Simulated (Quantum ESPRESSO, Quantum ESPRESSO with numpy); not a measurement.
# Strain and the band edges of MgO, part 2 of 2

What does a small strain do to the gap and valleys of MgO? The cell was relaxed beforehand at this level; its volume lies 2.8 % under that of the starting entry.

Quantum ESPRESSO 7.5; DFT PBEsol, scalar-relativistic, plane waves, PseudoDojo stringent norm-conserving pseudopotentials.

So far. Step 6 (Ground state of the strained cell: uniform, -1 %): The run ends at a pressure of 4.67 GPa.

## (10) Ground state of the strained cell: along x, -1 %

The same strain reversed: the difference of the two runs gives the linear term.

The cell differs from the one that the last finished run ended in (a 2.938 → 2.880 Å, b 2.917 → 2.902 Å, γ 120.2 → 119.8°).

relax.in reads:

```
&control
   calculation = 'relax'
   prefix = 'x'
   outdir = './tmp'
   pseudo_dir = './pseudo'
   tprnfor = .true.
   tstress = .true.
   forc_conv_thr = 1.5d-04
   etot_conv_thr = 1.0d-06
   nstep = 40
/
&system
   ibrav = 0
   nat = 2
   ntyp = 2
   ecutwfc = 92.0
   occupations = 'fixed'
   nbnd = 10
/
&electrons
   conv_thr = 1.0d-10
   mixing_beta = 0.7
   electron_maxstep = 100
/
&ions
/
ATOMIC_SPECIES
 Mg     24.3050  Mg.upf
 O      15.9990  O.upf
CELL_PARAMETERS angstrom
     2.880297993    0.000000000    0.000000000
    -1.440148996    2.519607305    0.000000000
     0.000000000    0.000000000    2.657496193
ATOMIC_POSITIONS crystal
 Mg     0.000000000   0.000000000   0.000000000
 O      0.333333333   0.666666667   0.500000000
K_POINTS automatic
 6 6 6 0 0 0
```

Launch:

```bash
$ OMP_NUM_THREADS=1 mpirun -n 4 pw.x -nk 4 -in relax.in > relax.out
```

The log of the run:

```text
[banner, memory and clock lines left out]
Program PWSCF v.7.5

     Message from routine setup:
     using ibrav=0 with symmetry is DISCOURAGED, use correct ibrav instead

     G-vector sticks info

     bravais-lattice index     =            0
     lattice parameter (alat)  =       5.4430  a.u.
     unit-cell volume          =     130.1486 (a.u.)^3
     number of atoms/cell      =            2
     number of atomic types    =            2
     number of electrons       =        16.00
[...]
Gradient error          =      1.4E-04 Ry/Bohr

     bfgs converged in   3 scf cycles and   2 bfgs steps
     (criteria: energy <  1.0E-06 Ry, force <  1.5E-04 Ry/Bohr)

     End of BFGS Geometry Optimization

     Final energy             =    -151.8069728162 Ry

     File ./tmp/x.bfgs deleted, as requested
Begin final coordinates

ATOMIC_POSITIONS (crystal)
Mg               0.0000484292        0.0000968585        0.0000000000
O                0.3332849038        0.6665698085        0.5000000000
End final coordinates

     XML data file, charge density, pseudopotentials, collected wavefunctions
[key lines of the parts left out:]
!    total energy              =    -151.80697282 Ry
convergence has been achieved in   5 iterations
```

Elapsed: 8.9 s, on 4 MPI ranks of Arm Neoverse V1, shared host; peak memory 0.22 GiB; 35 s of CPU time.

Hardly anything moved in the relaxation; the energy changed by under 0.2 meV an atom.

## (11) Strained cell: along x, -1 %

bands.in reads:

```
&control
  verbosity = 'high'
   calculation = 'bands'
   prefix = 'x'
   outdir = './tmp'
   pseudo_dir = './pseudo'
/
&system
  nbnd = 14
   ibrav = 0
   nat = 2
   ntyp = 2
   ecutwfc = 92.0
   occupations = 'fixed'
/
&electrons
  diago_full_acc = .true.
  diago_thr_init = 1.0d-9
   conv_thr = 1.0d-10
   mixing_beta = 0.7
   electron_maxstep = 100
/
ATOMIC_SPECIES
 Mg     24.3050  Mg.upf
 O      15.9990  O.upf
CELL_PARAMETERS angstrom
     2.880297993    0.000000000    0.000000000
    -1.440148996    2.519607305    0.000000000
     0.000000000    0.000000000    2.657496193
ATOMIC_POSITIONS crystal
 Mg     0.000048429   0.000096858   0.000000000
 O      0.333284904   0.666569808   0.500000000
K_POINTS crystal
 2
   0.000000000  0.000000000  0.000000000 1
   0.333333333  0.333333333  0.000000000 1
```

Launch:

```bash
$ OMP_NUM_THREADS=1 mpirun -n 4 pw.x -nk 4 -in bands.in > bands.out
```

The log of the run:

```text
[banner, memory and clock lines left out]
Program PWSCF v.7.5

     Atomic positions and unit cell read from directory:
     ./tmp/x.save/

     Message from routine setup:
     using ibrav=0 with symmetry is DISCOURAGED, use correct ibrav instead

     Message from routine divide_et_impera:
     suboptimal parallelization: some nodes have no k-points

     G-vector sticks info

     bravais-lattice index     =            0
     lattice parameter (alat)  =       5.4430  a.u.
     unit-cell volume          =     130.1486 (a.u.)^3
     number of atoms/cell      =            2
[...]
Band Structure Calculation
     Davidson diagonalization with overlap

     Computing kpt #:     1  of     1 on this pool

     ethr =  1.00E-09,  avg # of iterations = 21.5

     End of band structure calculation

          k = 0.0000 0.0000 0.0000 (  1949 PWs)   bands (ev):

   -64.6904 -31.6440 -31.6428 -31.5751  -9.3208   7.5777   7.6369   7.7271
    11.4113  20.1091  23.9904  24.2330  28.3620  29.4229

          k = 0.3333 0.5716 0.0000 (  1926 PWs)   bands (ev):

   -64.6807 -31.7069 -31.6974 -31.5640  -7.9934   4.3535   4.3836   8.1575
    16.7595  19.9164  19.9806  27.8373  28.3355  29.7340

     XML data file, pseudopotentials, collected wavefunctions
```

It took 0.99 s on 4 MPI ranks; peak memory 0.22 GiB.

From the highest filled level of the list; bands 1 to 8 are filled. Levels at the listed points:

```csv
k1,k2,k3,band 6 (eV),band 7 (eV),band 8 (eV),band 9 (eV),band 10 (eV),band 11 (eV)
0,0,0,-0.5798,-0.5206,-0.4303,3.254,11.95,15.83
0.3333,0.3333,0,-3.804,-3.774,0,8.602,11.76,11.82
```

## (12) Ground state of the strained cell: along z, +1 %

A stretch along z gives the potentials and stresses for that axis.

The cell differs from the one that the last finished run ended in (a 2.880 → 2.909 Å, b 2.902 → 2.909 Å, c 2.657 → 2.684 Å, γ 119.8 → 120.0°).

scf.in reads:

```
&control
   calculation = 'scf'
   prefix = 'x'
   outdir = './tmp'
   pseudo_dir = './pseudo'
   tprnfor = .true.
   tstress = .true.
/
&system
   ibrav = 0
   nat = 2
   ntyp = 2
   ecutwfc = 92.0
   occupations = 'fixed'
   nbnd = 10
/
&electrons
   conv_thr = 1.0d-10
   mixing_beta = 0.7
   electron_maxstep = 100
/
ATOMIC_SPECIES
 Mg     24.3050  Mg.upf
 O      15.9990  O.upf
CELL_PARAMETERS angstrom
     2.909391912    0.000000000    0.000000000
    -1.454695956    2.519607305    0.000000000
     0.000000000    0.000000000    2.684071155
ATOMIC_POSITIONS crystal
 Mg     0.000000000   0.000000000   0.000000000
 O      0.333333333   0.666666667   0.500000000
K_POINTS automatic
 6 6 6 0 0 0
```

Launch:

```bash
$ OMP_NUM_THREADS=1 mpirun -n 4 pw.x -nk 4 -in scf.in > scf.out
```

The log of the run:

```text
[banner, memory and clock lines left out]
Program PWSCF v.7.5

     Message from routine setup:
     using ibrav=0 with symmetry is DISCOURAGED, use correct ibrav instead

     G-vector sticks info

     bravais-lattice index     =            0
     lattice parameter (alat)  =       5.4980  a.u.
     unit-cell volume          =     132.7779 (a.u.)^3
     number of atoms/cell      =            2
     number of atomic types    =            2
     number of electrons       =        16.00
[...]
atom    2 type  2   force =     0.00000000    0.00000000    0.00000000

     Total force =     0.000000     Total SCF correction =     0.000000

     Computing stress (Cartesian axis) and pressure

          total   stress  (Ry/bohr**3)                   (kbar)     P=      -16.55
   0.00001672   0.00000000   0.00000000            2.46        0.00        0.00
   0.00000000   0.00001672   0.00000000            0.00        2.46        0.00
  -0.00000000   0.00000000  -0.00037098           -0.00        0.00      -54.57

     XML data file, charge density, pseudopotentials, collected wavefunctions
[key lines of the parts left out:]
!    total energy              =    -151.80688336 Ry
convergence has been achieved in   9 iterations
```

It took 2.8 s on 4 MPI ranks; peak memory 0.22 GiB; 11 s of CPU time.

The run ends at a pressure of -1.66 GPa.

## (13) Strained cell: along z, +1 %

Edit bands.in of step 11 so:

```diff
@@ -26,8 +26,8 @@
 CELL_PARAMETERS angstrom
-     2.880297993    0.000000000    0.000000000
-    -1.440148996    2.519607305    0.000000000
-     0.000000000    0.000000000    2.657496193
+     2.909391912    0.000000000    0.000000000
+    -1.454695956    2.519607305    0.000000000
+     0.000000000    0.000000000    2.684071155
 ATOMIC_POSITIONS crystal
- Mg     0.000048429   0.000096858   0.000000000
- O      0.333284904   0.666569808   0.500000000
+ Mg     0.000000000   0.000000000   0.000000000
+ O      0.333333333   0.666666667   0.500000000
 K_POINTS crystal
```

Launch:

```bash
$ OMP_NUM_THREADS=1 mpirun -n 4 pw.x -nk 4 -in bands.in > bands.out
```

The log of the run:

```text
[banner, memory and clock lines left out]
Program PWSCF v.7.5

     Atomic positions and unit cell read from directory:
     ./tmp/x.save/

     Message from routine setup:
     using ibrav=0 with symmetry is DISCOURAGED, use correct ibrav instead

     Message from routine divide_et_impera:
     suboptimal parallelization: some nodes have no k-points

     G-vector sticks info

     bravais-lattice index     =            0
     lattice parameter (alat)  =       5.4980  a.u.
     unit-cell volume          =     132.7779 (a.u.)^3
     number of atoms/cell      =            2
[...]
Band Structure Calculation
     Davidson diagonalization with overlap

     Computing kpt #:     1  of     1 on this pool

     ethr =  1.00E-09,  avg # of iterations = 21.0

     End of band structure calculation

          k = 0.0000 0.0000 0.0000 (  2013 PWs)   bands (ev):

   -64.9952 -31.9481 -31.9481 -31.8788  -9.4577   7.4015   7.4015   7.4409
    11.0011  19.7696  23.7637  23.7637  27.9268  28.7599

          k = 0.3333 0.5774 0.0000 (  1980 PWs)   bands (ev):

   -64.9862 -32.0070 -31.9993 -31.8684  -8.1732   4.2054   4.2149   7.8766
    16.4081  19.4436  19.4831  27.3145  27.8659  29.0753

     XML data file, pseudopotentials, collected wavefunctions
```

Run time: 0.98 s. Hardware: 4 MPI ranks; peak memory 0.22 GiB.

From the highest filled level of the list; bands 1 to 8 are filled. Levels at the listed points:

```csv
k1,k2,k3,band 6 (eV),band 7 (eV),band 8 (eV),band 9 (eV),band 10 (eV),band 11 (eV)
0,0,0,-0.4751,-0.4751,-0.4357,3.124,11.89,15.89
0.3333,0.3333,0,-3.671,-3.662,0,8.531,11.57,11.61
```

## (14) Ground state of the strained cell: along z, -1 %

The same strain reversed: the difference of the two runs gives the linear term.

The cell differs from the one that the last finished run ended in (c 2.684 → 2.631 Å).

Edit scf.in of step 12 so:

```diff
@@ -27,3 +27,3 @@
     -1.454695956    2.519607305    0.000000000
-     0.000000000    0.000000000    2.684071155
+     0.000000000    0.000000000    2.630921231
 ATOMIC_POSITIONS crystal
```

Launch:

```bash
$ OMP_NUM_THREADS=1 mpirun -n 4 pw.x -nk 4 -in scf.in > scf.out
```

The log of the run:

```text
[banner, memory and clock lines left out]
Program PWSCF v.7.5

     Message from routine setup:
     using ibrav=0 with symmetry is DISCOURAGED, use correct ibrav instead

     G-vector sticks info

     bravais-lattice index     =            0
     lattice parameter (alat)  =       5.4980  a.u.
     unit-cell volume          =     130.1486 (a.u.)^3
     number of atoms/cell      =            2
     number of atomic types    =            2
     number of electrons       =        16.00
[...]
atom    2 type  2   force =     0.00000000    0.00000000    0.00000000

     Total force =     0.000000     Total SCF correction =     0.000000

     Computing stress (Cartesian axis) and pressure

          total   stress  (Ry/bohr**3)                   (kbar)     P=       17.44
  -0.00001677   0.00000000   0.00000000           -2.47        0.00        0.00
   0.00000000  -0.00001677   0.00000000            0.00       -2.47        0.00
   0.00000000   0.00000000   0.00038916            0.00        0.00       57.25

     XML data file, charge density, pseudopotentials, collected wavefunctions
[key lines of the parts left out:]
!    total energy              =    -151.80687183 Ry
convergence has been achieved in   9 iterations
```

Elapsed: 2.8 s, on 4 MPI ranks; peak memory 0.22 GiB.

The run ends at a pressure of 1.74 GPa.

## (15) Strained cell: along z, -1 %

Edit bands.in of step 13 so:

```diff
@@ -28,3 +28,3 @@
     -1.454695956    2.519607305    0.000000000
-     0.000000000    0.000000000    2.684071155
+     0.000000000    0.000000000    2.630921231
 ATOMIC_POSITIONS crystal
```

Launch:

```bash
$ OMP_NUM_THREADS=1 mpirun -n 4 pw.x -nk 4 -in bands.in > bands.out
```

The log of the run:

```text
[banner, memory and clock lines left out]
Program PWSCF v.7.5

     Atomic positions and unit cell read from directory:
     ./tmp/x.save/

     Message from routine setup:
     using ibrav=0 with symmetry is DISCOURAGED, use correct ibrav instead

     Message from routine divide_et_impera:
     suboptimal parallelization: some nodes have no k-points

     G-vector sticks info

     bravais-lattice index     =            0
     lattice parameter (alat)  =       5.4980  a.u.
     unit-cell volume          =     130.1486 (a.u.)^3
     number of atoms/cell      =            2
[...]
Band Structure Calculation
     Davidson diagonalization with overlap

     Computing kpt #:     1  of     1 on this pool

     ethr =  1.00E-09,  avg # of iterations = 25.0

     End of band structure calculation

          k = 0.0000 0.0000 0.0000 (  1977 PWs)   bands (ev):

   -64.6838 -31.6341 -31.6341 -31.5726  -9.3312   7.5229   7.5229   7.8673
    11.4362  20.1953  23.8912  23.8912  28.2410  29.7401

          k = 0.3333 0.5774 0.0000 (  1926 PWs)   bands (ev):

   -64.6747 -31.6947 -31.6861 -31.5622  -8.0343   4.3169   4.3318   8.2674
    16.7497  19.7735  20.1794  28.1829  28.3675  29.6502

     XML data file, pseudopotentials, collected wavefunctions
```

It took 1 s on 4 MPI ranks; peak memory 0.22 GiB; 3.6 s of CPU time.

From the highest filled level of the list; bands 1 to 8 are filled. Levels at the listed points:

```csv
k1,k2,k3,band 6 (eV),band 7 (eV),band 8 (eV),band 9 (eV),band 10 (eV),band 11 (eV)
0,0,0,-0.7446,-0.7446,-0.4002,3.169,11.93,15.62
0.3333,0.3333,0,-3.95,-3.936,0,8.482,11.51,11.91
```

## (16) Deformation potentials

Levels of different cells share no zero. Differences between bands need none; single edges are taken against the potential at the nuclei and a deep semicore band.

This step: DFT PBEsol, scalar-relativistic, plane waves, PseudoDojo stringent norm-conserving pseudopotentials (Quantum ESPRESSO with numpy post-processing).

Numbers from this step:

- modulus for uniform scaling (Voigt): 146.2 GPa
- conduction volume potential: -4.871 eV, from the deepest semicore band
- valence volume potential: 2.77 eV, from the deepest semicore band
- longitudinal constants: 336.1, 336.1, 559.1 GPa, along x, y and z of the run's Cartesian frame, ions relaxed
- effective acoustic potentials: 5.26, 5.12 eV, electrons and holes, as the scattering model takes them: the volume part, with a shear part where a uniaxial potential or b and d were obtained; below cubic symmetry the r.m.s. over the strain directions that were run, each counted once
- bulk modulus: 144.6 GPa
- volume deformation potential of the gap: -7.642 eV, dE_gap/dlnV
- pressure coefficient of the gap: 55.3 meV/GPa

Central differences at +-0.01; hydro per unit volume strain; mean over a degenerate set; potential at the nuclei: smooth potential under a Gaussian of 0.2 Å, mean over atoms; neither reference gives absolute potentials. Deformation, by row:

```csv
strain,band,point,kx (Å⁻¹),ky (Å⁻¹),kz (Å⁻¹),"dE/d(strain), from the electrostatic potential at the nuclei (eV)",the same from the deepest semicore band (eV),lowest branch less the mean (eV),highest branch less the mean (eV)
hydro,conduction,Γ,0,0,0,-5.944,-4.871,-,-
hydro,valence,K,0.72,-1.247,0,1.698,2.77,-,-
xx,conduction,Γ,0,0,0,-5.213,-4.248,-,-
xx,valence,K,0.72,-1.247,0,5.135,6.1,-,-
zz,conduction,Γ,0,0,0,-7.393,-6.104,-,-
zz,valence,K,0.72,-1.247,0,-5.181,-3.892,-,-
```

One per cent more volume, by uniform scaling, moves the gap of 3.15 eV by -76 meV.

## (17) Results

```yaml
modulus_for_uniform_scaling_voigt: 146.2 GPa
conduction_volume_potential: -4.871 eV, from the deepest semicore band
valence_volume_potential: 2.77 eV, from the deepest semicore band
longitudinal_constants: 336.1, 336.1, 559.1 GPa, along x, y and z of the run's Cartesian frame, ions relaxed
effective_acoustic_potentials: 5.26, 5.12 eV, electrons and holes, as the scattering model takes them: the volume part, with a shear part where a uniaxial potential or b and d were obtained; below cubic symmetry the r.m.s. over the strain directions that were run, each counted once
bulk_modulus: 144.6 GPa
volume_deformation_potential_of_the_gap: -7.642 eV, dE_gap/dlnV
pressure_coefficient_of_the_gap: 55.3 meV/GPa
```

What this shows: The gap changes by -7.64 eV per unit of uniform volume strain, and by 55 meV per GPa of hydrostatic pressure. Uniform shrinking of the cell opens the gap. Differences between bands need no reference. Shifts of a single edge depend on the reference, and neither one used here is absolute. Below cubic symmetry pressure strains the axes unequally, so the pressure coefficient is built from the potentials along the axes and differs from −a/B.

[Launcher and loader lines and one remark on files are left out of these logs.]

[Logs are printed without paths, hosts, clocks, repeated set-up lines and the standing remarks that a program may print on its own settings, such as how far it seeks lower states.]

[Hosts, paths, dates, database ids (printed as entryN), source tags and the programs' standing remarks are cut or masked in the printed files.]
